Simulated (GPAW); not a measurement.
## Energy-loss spectra of K2S at finite momentum

What would EELS show for K2S at finite q?

Program: GPAW 26.7.0. Level of theory: DFT, PBE, plane-wave PAW (GPAW data sets), scalar-relativistic, RPA, finite momentum transfer. Results are calculated unless marked as measured.

Report form: the programs' logs are mostly left out.

## Step 1: The starting structure

It takes space group Fm-3m (No. 225, cubic). The conventional cell has a = 7.391 Å, b = 7.391 Å, c = 7.391 Å, α = 90.00°, β = 90.00°, γ = 90.00°. K has 4 S at 3.20 Å nearest. S has 8 K at 3.20 Å nearest. Farther neighbours and most contacts between anions are not listed.

## Step 2: Ground state

First the ground state: is it a metal or has it a gap?

This step: DFT, PBE, plane-wave PAW (GPAW data sets), scalar-relativistic, ground state (GPAW 26.7.0).

Input file gs.py:

```python
from ase import Atoms
from ase.dft.bandgap import bandgap
from gpaw import GPAW, PW, FermiDirac

atoms = Atoms(['K', 'K', 'S'],
              cell=[[0.000000000000, 3.695500000000, 3.695500000000],
                    [3.695500000000, 0.000000000000, 3.695500000000],
                    [3.695500000000, 3.695500000000, 0.000000000000]],
              scaled_positions=[[0.750000000000, 0.750000000000, 0.750000000000],
                                [0.250000000000, 0.250000000000, 0.250000000000],
                                [0.000000000000, 0.000000000000, 0.000000000000]],
              pbc=[True, True, True])
atoms.calc = GPAW(mode=PW(500), xc='PBE', kpts={'size': (5, 5, 5), 'gamma': True},
                  occupations=FermiDirac(0.05), maxiter=150, txt='gs.txt')
print('energy (eV)', atoms.get_potential_energy())
print('Fermi level (eV)', atoms.calc.get_fermi_level())
print('valence electrons', atoms.calc.get_number_of_electrons())
print('gap (eV)', bandgap(atoms.calc, output=None)[0])
print('direct gap (eV)', bandgap(atoms.calc, direct=True, output=None)[0])
atoms.calc.write('gs.gpw')
```

Command:

```
OMP_NUM_THREADS=1 python gs.py
```

Wall time 8.6 s (1 thread of Arm Neoverse V1, shared host); peak memory 0.15 GiB.

Read-outs, printed or worked out from the files:

| Property | Result |
| --- | --- |
| energy | -9.756 eV |
| Fermi energy | 2.719 eV |
| gap on the k-mesh | 2.407 eV |
| direct gap on the mesh | 2.595 eV |
| electrons | 24 |

There is a gap, 2.41 eV on this mesh (points off the mesh can give less).

## Step 3: Bands for the response

The response needs many more empty bands than the density does.

This step: DFT, PBE, plane-wave PAW (GPAW data sets), scalar-relativistic, bands at fixed density (GPAW 26.7.0).

Input file nscf.py:

```python
from ase.dft.bandgap import bandgap
from gpaw import GPAW, FermiDirac

calc = GPAW('gs.gpw').fixed_density(kpts={'size': (7, 7, 7), 'gamma': True}, nbands=90, convergence={'bands': 84},
                                    occupations=FermiDirac(0.001), txt='nscf.txt')
print('gap (eV)', bandgap(calc, output=None)[0])
print('direct gap (eV)', bandgap(calc, direct=True, output=None)[0])
print('top band over the Fermi level (eV)', min(calc.get_eigenvalues(kpt=k)[83] for k in range(len(calc.get_ibz_k_points()))) - calc.get_fermi_level())
calc.write('full.gpw', mode='all')
```

Command:

```
OMP_NUM_THREADS=1 python nscf.py
```

Wall time 2.7 min (1 thread); peak memory 0.24 GiB.

Read-outs, printed or worked out from the files:

- gap on the k-mesh: 2.403 eV

## Step 4: Loss at finite momentum

At finite momentum transfer the loss function −Im 1/ε shows plasmons and single-particle transitions.

This step: DFT, PBE, plane-wave PAW (GPAW data sets), scalar-relativistic, RPA, finite momentum transfer (GPAW 26.7.0).

Input file eels.py:

```python
import numpy as np
from gpaw.response.df import DielectricFunction

df = DielectricFunction('full.gpw', frequencies={'type': 'nonlinear', 'domega0': 0.03, 'omega2': 8},
                        ecut=50,
                        eta=0.15,
                        nbands=84,
                        txt='df.txt')
for i, q_c in enumerate([[0.1428571429, 0.0000000000, 0.0000000000], [0.2857142857, 0.0000000000, 0.0000000000], [0.4285714286, 0.0000000000, 0.0000000000]]):
    df.get_eels_spectrum(xc='RPA', q_c=np.array(q_c), filename=f'eels_{i}.csv')
```

Command:

```
OMP_NUM_THREADS=1 python eels.py
```

Elapsed: 92 s, on 1 thread; peak memory 0.37 GiB.

Read-outs, printed or worked out from the files:

```
centre of weight of the strongest loss peak in the window : 10.09 eV
```

The loss function −Im 1/ε(q,E) has structure finer than the step of the table below, so its rows give means over 1 eV, whole bins alone (the curve runs from 0 to 36 eV). Peaks (eV: height): q = 0.21 Å⁻¹ 10.3: 1.23, 15.9: 0.594, 21.3: 0.651, 23.4: 0.804, 28.2: 0.869, 29.7: 0.800, 35.3: 0.633; q = 0.42 Å⁻¹ 10.0: 0.945, 15.8: 0.584, 21.3: 0.604, 23.4: 0.844, 28.2: 0.886, 29.7: 0.798, 35.3: 0.614; q = 0.63 Å⁻¹ 10.0: 0.659, 15.7: 0.566, 23.4: 0.809, 26.4: 0.584, 28.2: 0.910, 29.7: 0.799, 35.3: 0.595.

The momentum lies along (-0.58, 0.58, 0.58). The loss function −Im 1/ε(q,E) by energy loss; means over each step:

```tsv
energy loss (eV)	q = 0.21 Å⁻¹	q = 0.42 Å⁻¹	q = 0.63 Å⁻¹
1	0.00236	0.00208	0.00172
2	0.00714	0.00574	0.00448
3	0.0478	0.0339	0.0211
4	0.141	0.130	0.102
5	0.149	0.151	0.151
6	0.244	0.233	0.204
7	0.370	0.332	0.277
8	0.297	0.293	0.283
9	0.435	0.452	0.412
10	1.07	0.859	0.620
11	0.430	0.369	0.305
12	0.446	0.420	0.361
13	0.415	0.392	0.363
14	0.379	0.361	0.325
15	0.443	0.436	0.436
16	0.538	0.514	0.481
17	0.365	0.350	0.323
18	0.313	0.318	0.317
19	0.484	0.466	0.443
20	0.416	0.392	0.383
21	0.536	0.499	0.465
22	0.498	0.486	0.462
23	0.485	0.499	0.481
24	0.457	0.458	0.467
25	0.360	0.378	0.391
26	0.446	0.467	0.472
27	0.479	0.497	0.497
28	0.663	0.691	0.718
29	0.665	0.679	0.692
30	0.687	0.687	0.689
31	0.607	0.595	0.586
32	0.542	0.533	0.522
33	0.514	0.502	0.485
34	0.483	0.458	0.425
35	0.580	0.558	0.530
```

## Step 5: Results

| Quantity | Value |
| --- | --- |
| centre of weight of the strongest loss peak in the window (loss at finite momentum, q = 0.21 per Å) | 10.1 eV |

What this shows: At q = 0.21 Å⁻¹ the loss function has distinct maxima near 10.3 eV, 21.4 eV, 23.5 eV and 28.2 eV. Heights and fine structure depend on the k-mesh and the broadening typed. The window ends at 36 eV, and stronger loss can lie above it. Excitons are missing, and the PBE gap sets the onset of loss too low as a rule.

[Machine, clock and banner lines and Python warnings are left out of the logs.]

[Logs are printed without paths, hosts, clocks, repeated set-up lines and the standing remarks that a program may print on its own settings, such as how far it seeks lower states.]

[Hosts, paths, dates, database ids (printed as entryN), source tags and the programs' standing remarks are cut or masked in the printed files.]
